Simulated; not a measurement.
# YPO4 (I4_1/amd): a sound gap and some common mistakes

How do typical input mistakes show in the output? The test case is YPO4 (I4_1/amd).

Main program and level: unnamed code; DFT, r2SCAN, plane waves, PAW.

The database entry behind the starting cell differs from later determinations by our own check (impure mineral, about 0.2 % long), so it need not match the best structure at ambient conditions.

In doubt: too few empty bands were carried (step 4), so the values of those runs are not to be relied on.

## (1) Set-up

Symmetry: I4_1/amd, No. 141, tetragonal system. The conventional cell has a = 6.895 Å, b = 6.895 Å, c = 6.028 Å, α = 90.00°, β = 90.00°, γ = 90.00°. Nearest to Y lie 8 O at 2.31 to 2.38 Å. P has 4 O at 1.54 Å nearest. Nearest to O lie 1 P at 1.54 Å and 2 Y at 2.31 to 2.38 Å. Farther neighbours and most contacts between anions are not listed.

The cell and positions come from the Crystallography Open Database and are kept as given unless a step says otherwise. The default PAW set here is soft_2. Its files were made with PBE.

## (2) The sound run: r2SCAN bands

Levels along a band path, at the cheap level, show where the edges lie and whether the meshes to come will hold them.

Input file input.yaml:

```yaml
crystal:
  lattice:
    - [-3.44735, 3.44735, 3.0138]
    - [3.44735, -3.44735, 3.0138]
    - [3.44735, 3.44735, -3.0138]
  atoms:
    - { symbol: "Y", position: [0.75, 0.25, 0.5] }
    - { symbol: "Y", position: [0.0, 0.0, 0.0] }
    - { symbol: P, position: [0.5, 0.5, 0.0] }
    - { symbol: P, position: [0.25, 0.75, 0.5] }
    - { symbol: O, position: [0.1661, 0.3408, 0.8253] }
    - { symbol: O, position: [0.0908, 0.7655, 0.6747] }
    - { symbol: O, position: [0.5155, 0.3408, 0.1747] }
    - { symbol: O, position: [0.0908, 0.4161, 0.3253] }
    - { symbol: O, position: [0.5839, 0.9092, 0.6747] }
    - { symbol: O, position: [0.6592, 0.8339, 0.1747] }
    - { symbol: O, position: [0.2345, 0.9092, 0.3253] }
    - { symbol: O, position: [0.6592, 0.4845, 0.8253] }
kpoints:
  mp_grid: { grid: [6, 6, 6] }
  band_path:
    path:
      - [[0.0, 0.0, 0.0], [0.0, 0.0, 0.5], [-0.5, 0.5, 0.5], [0.0, 0.0, 0.0], [0.44107247, 0.44107247, -0.44107247]]
      - [[-0.44107247, 0.55892753, 0.44107247], [-0.5, 0.5, 0.5]]
      - [[0.0, 0.0, 0.5], [0.25, 0.25, 0.25], [0.0, 0.5, 0.0], [0.0, 0.0, 0.0]]
    npoints: 10
hamiltonian:
  xc: r2scan
scf:
  occupations: { method: fermi_dirac, width: 0.02 }
  n_extra_bands: 8
output:
  eigenvalues: true
  forces: true
  stress: true
```

Launch:

```console
$ dft run input.yaml --threads 24 --pin off --max-ram 82944MiB --backend cuda --events-out ev --progress --plain --runs-dir out --devices 1 --max-vram 78GiB
```

Numbers of over 12 decimals in the logs are rounded to 6 here.

What it wrote:

```text
scf.n_extra_bands = 8 over 40 filled bands (N_el = 80.0): the run solves 48 bands
GPUs: using 1 of 1 available (devices: 1).
Engine: dft, aarch64-unknown-linux-gnu
Pseudopotentials: kind: paw
Pseudopotential: Y, paw, valence charge 11, recommended cutoff 500 eV (meta_gga), Y.paw
Pseudopotential: P, paw, valence charge 5, recommended cutoff 500 eV (meta_gga), P.paw
Pseudopotential: O, paw, valence charge 6, recommended cutoff 500 eV (meta_gga), O.paw
Functional definition: r2SCAN
  parameter k0 = 0.174
  parameter k1 = 0.065
  parameter a1 = 4.9479
  exchange = r2scan_x(k0 = k0, k1 = k1, a1 = a1)
  correlation = r2scan_c
device memory: the entry about to start is reckoned to put 3.8 GiB on a device that reports 173.0 GiB free (of which the cap on the GPU budget leaves the run 78.0 GiB)
GPU FFT provider: cuFFT
GPU libraries: cuBLAS 13.8.1, cuFFT 12.4.0, cuSOLVER 12.3.2
GPU matrix products: emulated (plane waves: as basis.precision tells), large ones in fixed point in workspaces of 1.00 GiB
Crystal: 12 atoms, lattice volume = 143.267 Å³
Basis set: ecut = 500 eV, 3683 PW (Γ), exchange–correlation on 180×180×180 points (64 copies of the dense FFT grid, shifted against one another)
Bands: 48, of which v1, the nominal top of the filled ones, is band 40 counted from 1 (39 counted from 0)
Symmetry: 16 space group operations
Space group: I41/amd (ITA 141), of the structure as read, at distance tolerance 5.2e-5 Å
k-points: 30 of 216
Non-local potential: Y, projectors of the file, l = 0: 3, l = 1: 2, l = 2: 2, l = 3: 1
Non-local potential: P, projectors of the file, l = 0: 2, l = 1: 2, l = 2: 2
Non-local potential: O, projectors of the file, l = 0: 2, l = 1: 2, l = 2: 1
PAW form: soft (Blöchl's): semilocal exchange-correlation on the pseudo side does not see the compensation charge
PAW frozen core: Y, regenerated for the run's functional (the file was generated under x = pbe(κ = 0.804, μ = 0.219515), c = pbe(β = 0.066725))
PAW frozen core: P, regenerated for the run's functional (the file was generated under x = pbe(κ = 0.804, μ = 0.219515), c = pbe(β = 0.066725))
PAW frozen core: O, regenerated for the run's functional (the file was generated under x = pbe(κ = 0.804, μ = 0.219515), c = pbe(β = 0.066725))
PAW one-centre angular grid: Y, 590 points (default); XC on 160 Gauss nodes
PAW one-centre angular grid: P, 302 points (default); XC on 160 Gauss nodes
PAW one-centre angular grid: O, 302 points (default); XC on 160 Gauss nodes
Initial density: superposition of atomic densities (neutral atoms: chi_scale 0, normalization atom), corrected by the library's trained network
Initial wavefunctions: pseudopotential atomic-orbital guess
GPU buffer pool allocated for 91125 grid points (all kernels)
[...]
SCF iter   6: F=—  HF=-13805.296163 eV  |F-HF|=—  |Δ(HF+E_count)|=   5.82e-7  Δρ=2.34e-5  dr2=7.83e-7  dr2_τ=4.34e-8  ethr=1.11e-8  ⟨swp⟩=2.0  Hψ=2456  notcnv=0  defer=60
SCF iter   7: F=-13805.296163 eV  HF=-13805.296163 eV  |F-HF|=6.50e-9  |Δ(HF+E_count)|=   2.75e-8  Δρ=4.45e-6  dr2=3.00e-8  dr2_τ=1.34e-9  ethr=1.25e-10  ⟨swp⟩=15.3  Hψ=7257  notcnv=0
SCF 1 converged in 7 iterations: F = -13805.296163 eV  dr2 = 3.00e-8
[...]
device memory: the entry about to start is reckoned to put 7.5 GiB on a device that reports 172.9 GiB free (of which the cap on the GPU budget leaves the run 78.0 GiB)
NSCF: frozen V_eff on 83 k-points, pencils in batches of 32, up to order 212
SCF converged after 7 iterations
Free energy (F): -13805.296163 eV
Harris-Foulkes:  -13805.296163 eV  (|F-HF|=6.50e-9)
Internal energy: -13805.296163 eV  (E = F + TS)
E sigma→0 (E₀):  -13805.296163 eV
Fermi energy:    9.641098 eV
--- Per-component energies (eV) ---
  E_band       = -358.253422
  E_kinetic    = 2201.432835
  E_local      = -4259.424917  (includes V_loc(G=0)·N_el)
  E_nonlocal   = 536.927651
  E_hartree    = 1465.758984
  E_xc         = -1052.700108
  E_vxc        = -1440.319777  (∫ρ·V_xc dr)
  E_paw        = -8118.652241  (= ΣΔE_a)
  E_vpaw       = -415.778402  (= ΣTr[D̂ρ^β])
  E_aug_tail   = 0.008189  (compensation charges beyond the density's cutoff)
  E_vtau       = 87.376520  (kinetic-family band-sum trace: ∫τ·v_τ [+ j·A + Jᵃ·Aᵃ] dr)
  E_ewald      = -4577.901437
  E_core_change = -0.745119  (= ΣΔE_core)
  E_smearing   = -0.000000  (= −TS)
  E_closure    = 0.000000  (closes the sum)
  Σ components = -13805.296163   (vs F -13805.296163, Δ=0.00e0)
--- Forces (eV/Å), atoms counted from 1 ---
  atom   1  Y      0.00000000     0.00000000     0.00000000
  atom   2  Y      0.00000000     0.00000000     0.00000000
  atom   3  P      0.00000000     0.00000000     0.00000000
  atom   4  P      0.00000000     0.00000000     0.00000000
  atom   5  O      0.00000000    -0.03548062    -0.02519242
  atom   6  O      0.03548062    -0.00000000    -0.02519242
  atom   7  O      0.00000000     0.03548062    -0.02519242
  atom   8  O     -0.03548062     0.00000000    -0.02519242
  atom   9  O      0.00000000     0.03548062     0.02519242
  atom  10  O      0.03548062    -0.00000000     0.02519242
  atom  11  O      0.00000000    -0.03548062     0.02519242
  atom  12  O     -0.03548062     0.00000000     0.02519242
  max |Σ_I F_I| component: 1.73e-17 eV/Å
--- Stress (GPa, compression-positive) ---
        0.493428       0.000000      -0.000000
        0.000000       0.493428      -0.000000
        0.000000      -0.000000       0.257789
  P = ⅓ Tr σ = 0.4149 GPa (4.149 kbar)
--- Band table (eV; the first three rows and the last of 30) ---
  k-point 0: bands = [... 36 lower, 5.8343, 5.8531, 5.8531, 6.3510, 13.1732, 13.2587, 13.9975, 14.4016, ... 4 higher]
  k-point 1: bands = [... 36 lower, 5.8189, 5.8308, 5.8393, 6.2640, 13.0580, 13.5282, 13.8155, 14.2486, ... 4 higher]
  k-point 2: bands = [... 36 lower, 5.7235, 5.7562, 5.8366, 6.0595, 12.9444, 13.3712, 13.9517, 14.1505, ... 4 higher]
  k-point 29: bands = [... 36 lower, 5.3369, 5.3369, 5.6696, 5.6696, 13.7473, 13.7473, 14.3707, 14.3707, ... 4 higher]
```

Run time: 1.8 s. Hardware: 1 × NVIDIA GB200 (shared by 2 runs) with 24 threads of Arm Neoverse V2, shared host; peak memory 1.2 GiB; 5.1 s of CPU time.

Reading the cycles: dr2 is the Hartree energy of the density residual (eV), the measure of convergence; HF is the Harris–Foulkes estimate of the energy, which meets the free energy F at convergence.

Numbers from this step:

- pressure: 0.4149 GPa
- filled bands: 40
- gap: 6.593 eV
- valence top at: Γ
- conduction bottom at: k = (0.000, 0.000, 0.350)
- least direct gap: 6.794 eV

The gap is indirect, with the least direct gap 0.20 eV higher.

## (3) Faulty input 1

input.yaml, the sections that differ from step 2:

```yaml
kpoints:
  mp_grid: { grid: [6, 6, 6] }
  band_path:
    path:
      - [0.0, 0.0, 0.0]
      - [0.0, 0.0, 0.5]
      - [-0.5, 0.5, 0.5]
      - [0.44107247, 0.44107247, -0.44107247]
      - [-0.44107247, 0.55892753, 0.44107247]
      - [0.25, 0.25, 0.25]
      - [0.0, 0.5, 0.0]
      - [0.0, 0.0, 0.35]
      - [0.0, 0.0, 0.1666666667]
    npoints: 1
scf:
  occupations: { method: fixed }
  n_extra_bands: 8
  max_iter: 2
# crystal, hamiltonian, output: as in step 2
```

What it wrote:

```text
scf.n_extra_bands = 8 over 40 filled bands (N_el = 80.0): the run solves 48 bands
GPUs: using 1 of 1 available (devices: 1).
Engine: dft, aarch64-unknown-linux-gnu
Pseudopotentials: kind: paw
Pseudopotential: Y, paw, valence charge 11, recommended cutoff 500 eV (meta_gga), Y.paw
Pseudopotential: P, paw, valence charge 5, recommended cutoff 500 eV (meta_gga), P.paw
Pseudopotential: O, paw, valence charge 6, recommended cutoff 500 eV (meta_gga), O.paw
Functional definition: r2SCAN
  parameter k0 = 0.174
  parameter k1 = 0.065
  parameter a1 = 4.9479
  exchange = r2scan_x(k0 = k0, k1 = k1, a1 = a1)
  correlation = r2scan_c
device memory: the entry about to start is reckoned to put 3.8 GiB on a device that reports 182.5 GiB free (of which the cap on the GPU budget leaves the run 78.0 GiB)
GPU FFT provider: cuFFT
GPU libraries: cuBLAS 13.8.1, cuFFT 12.4.0, cuSOLVER 12.3.2
GPU matrix products: emulated (plane waves: as basis.precision tells), large ones in fixed point in workspaces of 1.00 GiB
Crystal: 12 atoms, lattice volume = 143.267 Å³
Basis set: ecut = 500 eV, 3683 PW (Γ), exchange–correlation on 180×180×180 points (64 copies of the dense FFT grid, shifted against one another)
Bands: 48, of which v1, the nominal top of the filled ones, is band 40 counted from 1 (39 counted from 0)
Symmetry: 16 space group operations
Space group: I41/amd (ITA 141), of the structure as read, at distance tolerance 5.2e-5 Å
k-points: 30 of 216
Non-local potential: Y, projectors of the file, l = 0: 3, l = 1: 2, l = 2: 2, l = 3: 1
Non-local potential: P, projectors of the file, l = 0: 2, l = 1: 2, l = 2: 2
Non-local potential: O, projectors of the file, l = 0: 2, l = 1: 2, l = 2: 1
PAW form: soft (Blöchl's): semilocal exchange-correlation on the pseudo side does not see the compensation charge
PAW frozen core: Y, regenerated for the run's functional (the file was generated under x = pbe(κ = 0.804, μ = 0.219515), c = pbe(β = 0.066725))
PAW frozen core: P, regenerated for the run's functional (the file was generated under x = pbe(κ = 0.804, μ = 0.219515), c = pbe(β = 0.066725))
PAW frozen core: O, regenerated for the run's functional (the file was generated under x = pbe(κ = 0.804, μ = 0.219515), c = pbe(β = 0.066725))
PAW one-centre angular grid: Y, 590 points (default); XC on 160 Gauss nodes
PAW one-centre angular grid: P, 302 points (default); XC on 160 Gauss nodes
PAW one-centre angular grid: O, 302 points (default); XC on 160 Gauss nodes
Initial density: superposition of atomic densities (neutral atoms: chi_scale 0, normalization atom), corrected by the library's trained network
Initial wavefunctions: pseudopotential atomic-orbital guess
GPU buffer pool allocated for 91125 grid points (all kernels)
GPU transforms: local potential and band sums: pruned to the plane-wave sphere, on 45×45×45
Functional: x = r2scan, c = r2scan; τ floored in thin density (d = 2e-4 eV/Å³)
SCF iter   1: F=—  HF=-13805.026488 eV  |F-HF|=—  |Δ(HF+E_count)|=         —  Δρ=9.34e-3  dr2=1.31e-1  dr2_τ=1.05e0  ethr=1.77e-3  ⟨swp⟩=16.1  Hψ=16599  notcnv=0
preconditioner: auto → Resta (q_TF=auto, 2.476 Å⁻¹)  ε∞=3.4  [insulator: Δε(μ)=6.818 eV  Ē_g=17.292 eV  n_scr=42 (ndim 8)  ℏωp=27.0 eV  f_vac=0.037  ε∞_Penn≈3.4]
SCF iter   2: F=—  HF=-13805.301051 eV  |F-HF|=—  |Δ(HF+E_count)|=   2.75e-1  Δρ=5.29e-3  dr2=2.71e-2  dr2_τ=3.06e-3  ethr=1.64e-4  ⟨swp⟩=11.5  Hψ=10235  notcnv=0
Error: did not converge after 2 iterations: dr2 = 2.71e-2 (threshold 1.00e-7), under the density mixer `msr1`, which `scf.mixing.algorithm: auto` chose by the deck's other keys (type `scf.mixing.algorithm: msr1` to keep it); at k-index 1, counted from 0 in this SCF's own list of k-points, the highest band that the last eigensolve's fill by count filled, 6.231111 eV, and the lowest that it left empty, 13.101004 eV, la [...]
```

Run time: 1.1 s. Hardware: 1 × NVIDIA GB200 (shared by 2 runs) with 24 threads; peak memory 1.1 GiB.

Question: What is the fault?

The run stopped without converging, so none of its numbers is a property of the system.

The program's message: “Error: did not converge after 2 iterations: dr2 = 2.71e-2 (threshold 1.00e-7), under the density mixer `msr1`, which `scf.mixing.algorithm: auto` chose by the deck's other keys (type `scf.mixing.algor …”

The fault: too few SCF iterations. The loop ends before the density is self-consistent.

## (4) Faulty input 2

Edit input.yaml of step 3 so:

```diff
@@ -35,5 +35,4 @@
 scf:
-  occupations: { method: fixed }
-  n_extra_bands: 8
-  max_iter: 2
+  occupations: { method: fermi_dirac, width: 2.5 }
+  n_extra_bands: 32
 output:
```

What it wrote:

```text
[...]
GPUs: using 1 of 1 available (devices: 1).
[...]
GPU FFT provider: cuFFT
GPU libraries: cuBLAS 13.8.1, cuFFT 12.4.0, cuSOLVER 12.3.2
[...]
Crystal: 12 atoms, lattice volume = 143.267 Å³
Basis set: ecut = 500 eV, 3683 PW (Γ), exchange–correlation on 180×180×180 points (64 copies of the dense FFT grid, shifted against one another)
Bands: 72, of which v1, the nominal top of the filled ones, is band 40 counted from 1 (39 counted from 0)
Symmetry: 16 space group operations
[...]
k-points: 30 of 216
[...]
GPU buffer pool allocated for 91125 grid points (all kernels)
[...]
SCF iter   1: F=—  HF=-13824.946104 eV  |F-HF|=—  |Δ(HF+E_count)|=         —  Δρ=5.18e-2  dr2=6.60e0  dr2_τ=7.48e-1  ethr=1.77e-3  ⟨swp⟩=8.3  Hψ=11245  notcnv=0
[...]
SCF iter   7: F=-13823.749499 eV  HF=-13823.749499 eV  |F-HF|=7.13e-9  |Δ(HF+E_count)|=   2.48e-6  Δρ=4.80e-6  dr2=3.23e-8  dr2_τ=4.01e-9  ethr=1.25e-10  ⟨swp⟩=6.7  Hψ=10433  notcnv=0
WARN: the bands leave out some 1.466e-2 electrons a cell, over the threshold 1e-3 (by scf.eigensolver.empty_state_threshold): the first level above them, at 24.4762 eV, would hold 5.596e-3 of 2 at k-index 16, k = (0.1667, 0.3333, 0.1667) — raise scf.n_extra_bands (try 135 bands in all)
SCF 1 converged in 7 iterations: F = -13823.749499 eV  dr2 = 3.23e-8
[...]
NSCF: frozen V_eff on 9 k-points
SCF converged after 7 iterations
Free energy (F): -13823.749499 eV
[...]
Internal energy: -13767.887117 eV  (E = F + TS)
E sigma→0 (E₀):  -13795.818308 eV
Entropy (-TS):   -55.862382 eV (-4655.199 meV/atom)
Fermi energy:    9.786267 eV
[...]
--- Forces (eV/Å), atoms counted from 1 ---
  atom   1  Y      0.00000000     0.00000000     0.00000000
  atom   2  Y      0.00000000     0.00000000     0.00000000
  atom   3  P     -0.00000000     0.00000000     0.00000000
  atom   4  P      0.00000000     0.00000000     0.00000000
  atom   5  O      0.00000000    -1.26773651    -0.50875815
  atom   6  O      1.26773651    -0.00000000    -0.50875815
  atom   7  O      0.00000000     1.26773651    -0.50875815
  atom   8  O     -1.26773651     0.00000000    -0.50875815
  atom   9  O     -0.00000000     1.26773651     0.50875815
  atom  10  O      1.26773651    -0.00000000     0.50875815
  atom  11  O     -0.00000000    -1.26773651     0.50875815
  atom  12  O     -1.26773651    -0.00000000     0.50875815
  max |Σ_I F_I| component: 4.44e-16 eV/Å
--- Stress (GPa, compression-positive) ---
       29.929196       0.000000      -0.000000
        0.000000      29.929196      -0.000000
        0.000000       0.000000      40.419090
  P = ⅓ Tr σ = 33.4258 GPa (334.258 kbar)
--- Band table (eV; the first three rows and the last of 30) ---
  k-point 0: bands = [... 36 lower, 4.9845, 5.0859, 5.0859, 5.4627, 12.9395, 13.7962, 14.6833, 14.6833, ... 28 higher]
  k-point 1: bands = [... 36 lower, 4.9987, 5.0517, 5.0604, 5.3865, 13.2676, 13.6308, 14.6359, 14.6753, ... 28 higher]
  k-point 2: bands = [... 36 lower, 4.9584, 4.9846, 5.0025, 5.2050, 13.5080, 13.9457, 14.2677, 14.6396, ... 28 higher]
  k-point 29: bands = [... 36 lower, 4.6290, 4.6290, 4.9208, 4.9208, 14.5256, 14.5256, 14.6291, 14.6291, ... 28 higher]
```

The job ended after 1.9 s (1 × NVIDIA GB200 (shared by 2 runs) with 24 threads; peak memory 1.2 GiB).

It printed:

* Fermi energy: 9.786 eV
* pressure: 33.43 GPa
* gap: 7.477 eV
* least direct gap: 7.477 eV

Question: What is the fault?

The run ended normally, though the input holds a fault or crude settings.

The fault: smearing of electronvolts. Such a width moves electrons across the gap and changes the density. The gap by band count reads 7.48 eV against 6.59 eV.

[end of part 1 of 2]

[Paths, hosts, dates, memory and timing lines, banners, echoed tables and standing remarks are left out of the program output.]

[Logs are printed without paths, hosts, clocks, repeated set-up lines and the standing remarks that a program may print on its own settings, such as how far it seeks lower states.]

[Runs of the session that timed out or met a known fault of the program may be left out.]

[Cells called generated may have been cut or substituted from an entry of the Crystallography Open Database or the Materials Project.]

[Hosts, paths, dates, database ids (printed as entryN), source tags and the programs' standing remarks are cut or masked in the printed files.]
